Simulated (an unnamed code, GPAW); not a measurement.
## Optical response of a layer of PbO2 (model structure)

A sheet has no bulk dielectric constant, so the results for PbO2 (model structure) are given per area. The cell was made here by substitution or stacking, whether or not such a phase is known. The cell is first relaxed with the unnamed code.

Main program and level: GPAW 26.7.0; DFT, PBE, plane-wave PAW (GPAW data sets), scalar-relativistic, RPA, optical limit.

**1. Starting point**

The cell holds 3 atoms: 1 Pb and 2 O. Cell: a = 3.309 Å, b = 3.309 Å, c = 27.956 Å, α = 90.0°, β = 90.0°, γ = 60.0°. All Sn replaced by Pb in a single layer of SnO2. Vacuum lies along c. The height across the vacuum is the one that the program set for its solve, not the one typed.

**2. Relaxation**

Spectra hang on bond lengths, so the cell is first brought to its minimum.

This step: DFT, PBE, plane-wave PAW, default files, scalar-relativistic, relaxation (unnamed code).

input.yaml

```yaml
crystal:
  lattice:
    - [3.3093720308, -2.9e-09, 0.0]
    - [1.6546860179, 2.8660002478, 0.0]
    - [0.0, 0.0, 18.03074667]
  atoms:
    - { symbol: Pb, position: [0.3333333333, 0.3333333333, 0.5] }
    - { symbol: O, position: [0.0, 0.0, 0.44237743] }
    - { symbol: O, position: [0.6666666667, 0.6666666667, 0.55762257] }
  periodic: [true, true, false]
kpoints:
  mp_grid: { grid: [8, 8, 1] }
scf:
  occupations: { method: fermi_dirac, width: 0.05 }
hamiltonian:
  xc: pbe
output:
  forces: true
  stress: true
relax:
  f_tol: 0.02
  max_steps: 50
  cell: {}
```

Started as:

```
$ dft run input.yaml --threads 1 --pin off --max-ram 4096MiB --backend cpu --events-out ev --progress --plain --runs-dir out
```

Numbers of over 12 decimals in the logs are rounded to 6 here.

Output:

```text
Warning: crystal.periodic: the lattice vector that does not repeat stood 0.000° off the slab's normal, 18.031 Å along it as the deck builds it. The run solves the slab on a vector along the normal, 27.956 Å long, with every atom where it was (on the deck's vector they left 15.95 Å outside them, and the widest stretch free of ions among them is 1.04 Å). A fractional position that the run reports is one of the run's ce [...]
crystal.periodic: the lattice vector that does not repeat stood 0.000° off the slab's normal, 18.031 Å along it as the deck builds it. The run solves the slab on a vector along the normal, 27.956 Å long, with every atom where it was (on the deck's vector they left 15.95 Å outside them, and the widest stretch free of ions among them is 1.04 Å). A fractional position that the run reports is one of the run's cell, which [...]
Engine: dft, aarch64-unknown-linux-gnu
Pseudopotentials: kind: paw
Pseudopotential: Pb, paw, valence charge 14, recommended cutoff 420 eV (normal), Pb.paw
Pseudopotential: O, paw, valence charge 6, recommended cutoff 420 eV (normal), O.paw
Functional definition: PBE
  parameter kappa = 0.804
  parameter beta = 0.066725
  exchange = pbe_x(kappa = kappa, mu = beta*pi^2/3)
  correlation = pbe_c(beta = beta)
Crystal: 3 atoms, lattice volume = 265.152 Å³
Basis set: ecut = 420 eV, 5253 PW (Γ), exchange–correlation on 48×48×384 points (8 copies of the dense FFT grid, shifted against one another)
Bands: 17, of which v1, the nominal top of the filled ones, is band 13 counted from 1 (12 counted from 0)
Symmetry: 12 space group operations
Space group: P-3m1 (ITA 164), of the structure as read, at distance tolerance 6.4e-5 Å
k-points: 10 of 64
Non-local potential: Pb, projectors of the file, l = 0: 2, l = 1: 2, l = 2: 2, l = 3: 2
Non-local potential: O, projectors of the file, l = 0: 2, l = 1: 2, l = 2: 1
PAW form: soft (Blöchl's): semilocal exchange-correlation on the pseudo side does not see the compensation charge
PAW one-centre angular grid: Pb, 590 points (default); XC on 64 Gauss nodes
PAW one-centre angular grid: O, 110 points (default); XC on 64 Gauss nodes
Initial density: superposition of atomic densities (neutral atoms: chi_scale 0, normalization atom), corrected by the library's trained network
Initial wavefunctions: pseudopotential atomic-orbital guess
Functional: x = pbe(κ = 0.804, μ = 0.219515), c = pbe(β = 0.066725)
SCF iter   1: F=—  HF=-13038.299727 eV  |F-HF|=—  |Δ(HF+E_count)|=         —  Δρ=1.39e-3  dr2=4.36e-3  ethr=1.77e-3  ⟨swp⟩=13.0  Hψ=1670  notcnv=0
preconditioner: auto → none  [insulator: Δε(μ)=1.675 eV  Ē_g=16.777 eV  σ=0.050 eV  W_gap=1.00  n_scr=16 (ndim 8)  ℏωp=11.6 eV  f_vac=0.816  D(μ)=0.00/eV (n_scr^D=0)  ε∞_Penn≈1.5]
SCF iter   2: F=—  HF=-13038.300130 eV  |F-HF|=—  |Δ(HF+E_count)|=   4.03e-4  Δρ=8.38e-4  dr2=1.09e-3  ethr=1.68e-5  ⟨swp⟩=3.8  Hψ=587  notcnv=0
SCF iter   3: F=—  HF=-13038.300291 eV  |F-HF|=—  |Δ(HF+E_count)|=   1.61e-4  Δρ=3.53e-4  dr2=1.85e-4  ethr=4.20e-6  ⟨swp⟩=4.0  Hψ=416  notcnv=0
SCF iter   4: F=—  HF=-13038.300461 eV  |F-HF|=—  |Δ(HF+E_count)|=   1.70e-4  Δρ=1.52e-4  dr2=3.91e-5  ethr=7.13e-7  ⟨swp⟩=3.0  Hψ=365  notcnv=0
SCF iter   5: F=—  HF=-13038.300499 eV  |F-HF|=—  |Δ(HF+E_count)|=   3.82e-5  Δρ=3.81e-5  dr2=2.74e-6  ethr=1.50e-7  ⟨swp⟩=3.3  Hψ=373  notcnv=0
SCF iter   6: F=-13038.300509 eV  HF=-13038.300508 eV  |F-HF|=2.69e-7  |Δ(HF+E_count)|=   9.25e-6  Δρ=3.50e-6  dr2=3.54e-8  ethr=3.85e-10  ⟨swp⟩=7.4  Hψ=1265  notcnv=0
SCF 1 converged in 6 iterations: F = -13038.300509 eV  dr2 = 3.54e-8
  greatest PAW one-centre occupation: 0.988 electrons in one spin orbital (limit 2), on the Pb atom at site 0 (counted from 0), in its partial waves of l = 2
relax step   1: F+E_penalty+E_count = -13038.30050862 eV  Δ(F+E_penalty+E_count) = +0.000e0 eV  max|allowed force component| = 8.318e-1 eV/Å  Δτ_max = 0.0000 Å  P = +6.692 N/m  Ω = 265.152 Å³  fix = [c, alpha, beta]  reactions: c +0.000 N/m  (6 SCF iters, dr2 threshold 1.00e-7 eV, accepted)
Crystal: 3 atoms, lattice volume = 279.366 Å³
Basis set: ecut = 420 eV, 5469 PW (Γ), exchange–correlation on 48×48×384 points (8 copies of the dense FFT grid, shifted against one another)
Initial density: handed on by an earlier stage of this run
Initial wavefunctions: those handed on with the density
iter 1 solved again at ethr=3.38e-4 eV; its pass at ethr=3.10e-3 eV (dr2=8.80e-2 eV) is discarded
SCF iter   1: F=—  HF=-13038.448159 eV  |F-HF|=—  |Δ(HF+E_count)|=         —  Δρ=6.27e-3  dr2=9.14e-2  ethr=3.38e-4  ⟨swp⟩=2.5  Hψ=1574  notcnv=0
preconditioner: auto → none  [insulator: Δε(μ)=1.277 eV  Ē_g=16.232 eV  σ=0.050 eV  W_gap=1.00  n_scr=16 (ndim 8)  ℏωp=11.3 eV  f_vac=0.816  D(μ)=0.00/eV (n_scr^D=0)  ε∞_Penn≈1.5]
SCF iter   2: F=—  HF=-13038.431889 eV  |F-HF|=—  |Δ(HF+E_count)|=   1.63e-2  Δρ=3.76e-3  dr2=3.02e-2  ethr=3.38e-4  ⟨swp⟩=3.3  Hψ=384  notcnv=0
SCF iter   3: F=—  HF=-13038.423748 eV  |F-HF|=—  |Δ(HF+E_count)|=   8.14e-3  Δρ=8.38e-4  dr2=8.61e-4  ethr=1.16e-4  ⟨swp⟩=3.3  Hψ=457  notcnv=0
SCF iter   4: F=—  HF=-13038.423834 eV  |F-HF|=—  |Δ(HF+E_count)|=   8.61e-5  Δρ=2.20e-4  dr2=4.43e-5  ethr=3.31e-6  ⟨swp⟩=3.5  Hψ=390  notcnv=0
SCF iter   5: F=—  HF=-13038.423879 eV  |F-HF|=—  |Δ(HF+E_count)|=   4.52e-5  Δρ=3.46e-5  dr2=1.55e-6  ethr=1.71e-7  ⟨swp⟩=3.0  Hψ=339  notcnv=0
SCF iter   6: F=-13038.423880 eV  HF=-13038.423880 eV  |F-HF|=6.48e-8  |Δ(HF+E_count)|=   9.60e-7  Δρ=6.45e-6  dr2=4.67e-8  ethr=1.15e-9  ⟨swp⟩=7.8  Hψ=947  notcnv=0
SCF 2 converged in 6 iterations: F = -13038.423880 eV  dr2 = 4.67e-8
  greatest PAW one-centre occupation: 0.987 electrons in one spin orbital (limit 2), on the Pb atom at site 0 (counted from 0), in its partial waves of l = 2
relax step   2: F+E_penalty+E_count = -13038.42388023 eV  Δ(F+E_penalty+E_count) = -1.234e-1 eV  max|allowed force component| = 3.462e-2 eV/Å  Δτ_max = 0.0271 Å  P = +0.504 N/m  Ω = 279.366 Å³  energy of the carried Pulay correction = -7.472e-3 eV  fix = [c, alpha, beta]  reactions: c +0.000 N/m  (6 SCF iters, dr2 threshold 3.00e-7 eV, accepted)
Crystal: 3 atoms, lattice volume = 281.207 Å³
Basis set: ecut = 420 eV, 5493 PW (Γ), exchange–correlation on 48×48×384 points (8 copies of the dense FFT grid, shifted against one another)
iter 1 solved again at ethr=2.10e-6 eV; its pass at ethr=3.10e-3 eV (dr2=5.46e-4 eV) is discarded
SCF iter   1: F=—  HF=-13038.423951 eV  |F-HF|=—  |Δ(HF+E_count)|=         —  Δρ=4.32e-4  dr2=5.60e-4  ethr=2.10e-6  ⟨swp⟩=4.0  Hψ=1447  notcnv=0
preconditioner: auto → none  [insulator: Δε(μ)=1.298 eV  Ē_g=16.264 eV  σ=0.050 eV  W_gap=1.00  n_scr=16 (ndim 8)  ℏωp=11.3 eV  f_vac=0.815  D(μ)=0.00/eV (n_scr^D=0)  ε∞_Penn≈1.5]
SCF iter   2: F=—  HF=-13038.423853 eV  |F-HF|=—  |Δ(HF+E_count)|=   9.84e-5  Δρ=3.04e-4  dr2=1.69e-4  ethr=2.10e-6  ⟨swp⟩=3.2  Hψ=336  notcnv=0
SCF iter   3: F=—  HF=-13038.423819 eV  |F-HF|=—  |Δ(HF+E_count)|=   3.44e-5  Δρ=8.75e-5  dr2=1.31e-5  ethr=6.49e-7  ⟨swp⟩=3.5  Hψ=352  notcnv=0
SCF iter   4: F=—  HF=-13038.423818 eV  |F-HF|=—  |Δ(HF+E_count)|=   6.23e-7  Δρ=2.65e-5  dr2=7.47e-7  ethr=5.05e-8  ⟨swp⟩=3.5  Hψ=380  notcnv=0
SCF iter   5: F=-13038.423818 eV  HF=-13038.423818 eV  |F-HF|=9.95e-9  |Δ(HF+E_count)|=   3.46e-7  Δρ=3.00e-6  dr2=1.46e-8  ethr=1.15e-9  ⟨swp⟩=7.3  Hψ=865  notcnv=0
SCF 3 converged in 5 iterations: F = -13038.423818 eV  dr2 = 1.46e-8
relax step   3: F+E_penalty+E_count = -13038.42381829 eV  Δ(F+E_penalty+E_count) = +6.194e-5 eV  max|allowed force component| = 2.280e-2 eV/Å  Δτ_max = 0.0041 Å  P = +0.040 N/m  Ω = 281.207 Å³  energy of the carried Pulay correction = -8.412e-3 eV  fix = [c, alpha, beta]  reactions: c +0.000 N/m  (5 SCF iters, dr2 threshold 3.00e-7 eV, accepted)
[...]
relax step   4: F+E_penalty+E_count = -13038.42391735 eV  Δ(F+E_penalty+E_count) = -9.906e-5 eV  max|allowed force component| = 2.797e-3 eV/Å  Δτ_max = 0.0029 Å  P = -0.005 N/m  Ω = 281.117 Å³  energy of the carried Pulay correction = -8.366e-3 eV  fix = [c, alpha, beta]  reactions: c -0.000 N/m  (5 SCF iters, dr2 threshold 3.25e-8 eV, accepted)
[...]
relax step   5: F+E_penalty+E_count = -13038.43617271 eV  Δ(F+E_penalty+E_count) = -1.226e-2 eV  max|allowed force component| = 1.726e-3 eV/Å  Δτ_max = 0.0000 Å  P = +0.225 N/m  Ω = 281.117 Å³  fix = [c, alpha, beta]  reactions: c +0.000 N/m  stress off target by 2.25e-1 N/m on what of the cell is left free  SCF on the basis re-selected at this cell (its energy is not comparable with the rows above)  (7 SCF iters)
[...]
relax step   6: F+E_penalty+E_count = -13038.43595960 eV  Δ(F+E_penalty+E_count) = +2.131e-4 eV  max|allowed force component| = 3.667e-4 eV/Å  Δτ_max = 0.0028 Å  P = +0.023 N/m  Ω = 282.062 Å³  energy of the carried Pulay correction = -4.804e-4 eV  fix = [c, alpha, beta]  reactions: c +0.000 N/m  (5 SCF iters, dr2 threshold 8.66e-8 eV, accepted)
iter 1 solved again at ethr=5.26e-8 eV; its pass at ethr=3.10e-3 eV (dr2=1.37e-5 eV) is discarded
SCF iter   1: F=—  HF=-13038.436210 eV  |F-HF|=—  |Δ(HF+E_count)|=         —  Δρ=2.04e-5  dr2=7.53e-8  ethr=5.26e-8  ⟨swp⟩=7.3  Hψ=2530  notcnv=0
preconditioner: auto → none  [insulator: Δε(μ)=1.287 eV  Ē_g=16.233 eV  σ=0.050 eV  W_gap=1.00  n_scr=16 (ndim 8)  ℏωp=11.3 eV  f_vac=0.815  D(μ)=0.00/eV (n_scr^D=0)  ε∞_Penn≈1.5]
SCF iter   2: F=—  HF=-13038.436352 eV  |F-HF|=—  |Δ(HF+E_count)|=   1.43e-4  Δρ=9.97e-6  dr2=1.78e-8  ethr=2.90e-10  ⟨swp⟩=4.0  Hψ=446  notcnv=0
SCF iter   3: F=—  HF=-13038.436419 eV  |F-HF|=—  |Δ(HF+E_count)|=   6.67e-5  Δρ=2.64e-6  dr2=1.19e-8  ethr=6.83e-11  ⟨swp⟩=4.3  Hψ=451  notcnv=0
SCF iter   4: F=—  HF=-13038.436423 eV  |F-HF|=—  |Δ(HF+E_count)|=   4.15e-6  Δρ=6.37e-7  dr2=2.30e-10  ethr=4.60e-11  ⟨swp⟩=3.6  Hψ=371  notcnv=0
SCF iter   5: F=-13038.436424 eV  HF=-13038.436424 eV  |F-HF|=1.38e-7  |Δ(HF+E_count)|=   1.10e-6  Δρ=1.19e-7  dr2=8.42e-12  ethr=1.00e-12  ⟨swp⟩=8.8  Hψ=1445  notcnv=0
SCF 7 converged in 5 iterations: F = -13038.436424 eV  dr2 = 8.42e-12
relax step   7: F+E_penalty+E_count = -13038.43642449 eV  Δ(F+E_penalty+E_count) = -4.649e-4 eV  max|allowed force component| = 3.932e-4 eV/Å  Δτ_max = 0.0000 Å  P = +0.027 N/m  Ω = 282.062 Å³  fix = [c, alpha, beta]  reactions: c +0.000 N/m  stress off target by 2.66e-2 N/m on what of the cell is left free  SCF on the basis re-selected at this cell (its energy is not comparable with the rows above)  (5 SCF iters)
basis re-selected at this cell: Δ(F+E_penalty+E_count) = -4.649e-4 eV, ΔP = +0.003 N/m vs the last step (what re-selecting the basis moved, of the pressure what is left beyond the Pulay correction that the steps carried, after the strain that the cell walked since its last selection, with what the two solves' SCF thresholds leave and, on support functions, any second-order correction that the steps lacked; it is no m [...]
SCF converged after 5 iterations
Free energy (F): -13038.436424 eV
Harris-Foulkes:  -13038.436424 eV  (|F-HF|=1.38e-7)
Internal energy: -13038.436424 eV  (E = F + TS)
E sigma→0 (E₀):  -13038.436424 eV
Entropy (-TS):   -0.000001 eV (-0.000 meV/atom)
Fermi energy:    -7.365863 eV
--- Per-component energies (eV) ---
  E_band       = -449.364553
  E_kinetic    = 637.328756
  E_local      = -37910.506909  (includes V_loc(G=0)·N_el)
  E_nonlocal   = 451.105853
  E_hartree    = 18554.740364
  E_xc         = -363.148164
  E_vxc        = -314.665927  (∫ρ·V_xc dr)
  E_paw        = -10731.708130  (= ΣΔE_a)
  E_vpaw       = -422.111591  (= ΣTr[D̂ρ^β])
  E_aug_tail   = 0.004720  (compensation charges beyond the density's cutoff)
  E_ewald      = 16323.747085
  E_smearing   = -0.000001  (= −TS)
  E_closure    = -0.000000  (closes the sum)
  Σ components = -13038.436424   (vs F -13038.436424, Δ=0.00e0)
--- Forces (eV/Å), atoms counted from 1 ---
  atom   1  Pb     0.00000000     0.00000000     0.00000000
  atom   2  O      0.00000000    -0.00000000     0.00039317
  atom   3  O     -0.00000000     0.00000000    -0.00039317
  max |Σ_I F_I| component: 9.25e-18 eV/Å
--- 2D stress c σ (N/m, compression-positive) ---
        0.026606      -0.000000       0.000000
       -0.000000       0.026606       0.000000
        0.000000       0.000000       0.000000
  P = ½ c Tr σ = 0.0266 N/m
--- Relaxed structure (5 steps of the walk, 5 accepted, 2 SCFs on fresh bases) ---
  F+E_penalty+E_count = -13038.43642449 eV   max|allowed force component| = 3.932e-4 eV/Å   (the final SCF, on the basis selected at the relaxed cell)
  cell:  # Å, volume = 282.0623 Å³
    - [3.413268, -2.984211569807328e-9, 0]
    - [1.706634, 2.955977, 0]
    - [0, 0, 27.955912]
  atoms:
    - { symbol: Pb, position: [0.333333, 0.333333, 0.322485] }
    - { symbol: O, position: [4.444612198721853e-19, 0, 0.284500] }
    - { symbol: O, position: [0.666667, 0.666667, 0.360471] }
```

Run time: 16 s. Hardware: 1 thread of Arm Neoverse V2, shared host; peak memory 0.44 GiB.

With the open boundary the program solves in a cell lengthened to 28.0 Å along the normal; volumes below are of that cell.

Relaxation path:

| step | energy less that of the first step (eV) | largest force component (eV/Å) | volume (Å³) |
| --- | --- | --- | --- |
| 1 | 0.0000 | 0.8318 | 265.15 |
| 2 | -0.1234 | 0.0346 | 279.37 |
| 3 | -0.1233 | 0.0228 | 281.21 |
| 4 | -0.1234 | 0.0028 | 281.12 |
| 5* | -0.1357 | 0.0017 | 281.12 |
| 6 | -0.1355 | 0.0004 | 282.06 |
| 7* | -0.1359 | 0.0004 | 282.06 |

Relaxation steps marked * repeat the geometry before them on a plane-wave basis chosen anew for their cell, so energy and pressure can jump there.

The run keeps the 12 symmetry operations that it works with, so distortions that break them were not tested.

| cell as run | before | after | change |
| --- | --- | --- | --- |
| a (Å) | 3.309 | 3.413 | +3.1 % |
| b (Å) | 3.309 | 3.413 | +3.1 % |

The atoms that moved most (Å, along periodic axes as changes of fractional coordinates times the final cell, across vacuum about the mean position):

| atom | dx | dy | dz | length |
| --- | --- | --- | --- | --- |
| O3 | 0.000 | 0.000 | 0.023 | 0.023 |
| O2 | 0.000 | 0.000 | -0.023 | 0.023 |

The relaxed structure:

```cif
data_structure
_symmetry_space_group_name_H-M 'P 1'
_symmetry_Int_Tables_number 1
_cell_length_a 3.4133
_cell_length_b 3.4133
_cell_length_c 27.9559
_cell_angle_alpha 90.000
_cell_angle_beta 90.000
_cell_angle_gamma 60.000
_cell_volume 282.06
loop_
_atom_site_label
_atom_site_type_symbol
_atom_site_fract_x
_atom_site_fract_y
_atom_site_fract_z
_atom_site_occupancy
Pb1 Pb 0.33333 0.33333 0.32249 1
O2 O 0.00000 0.00000 0.28450 1
O3 O 0.66667 0.66667 0.36047 1
```

The relaxation ends with a largest force component of 3.9e-4 eV/Å.

(Continued in part 2 of 2.)

[Machine, clock and banner lines and Python warnings are left out of the logs.]

[Logs are printed without paths, hosts, clocks, repeated set-up lines and the standing remarks that a program may print on its own settings, such as how far it seeks lower states.]

[Hosts, paths, dates, database ids (printed as entryN), source tags and the programs' standing remarks are cut or masked in the printed files.]
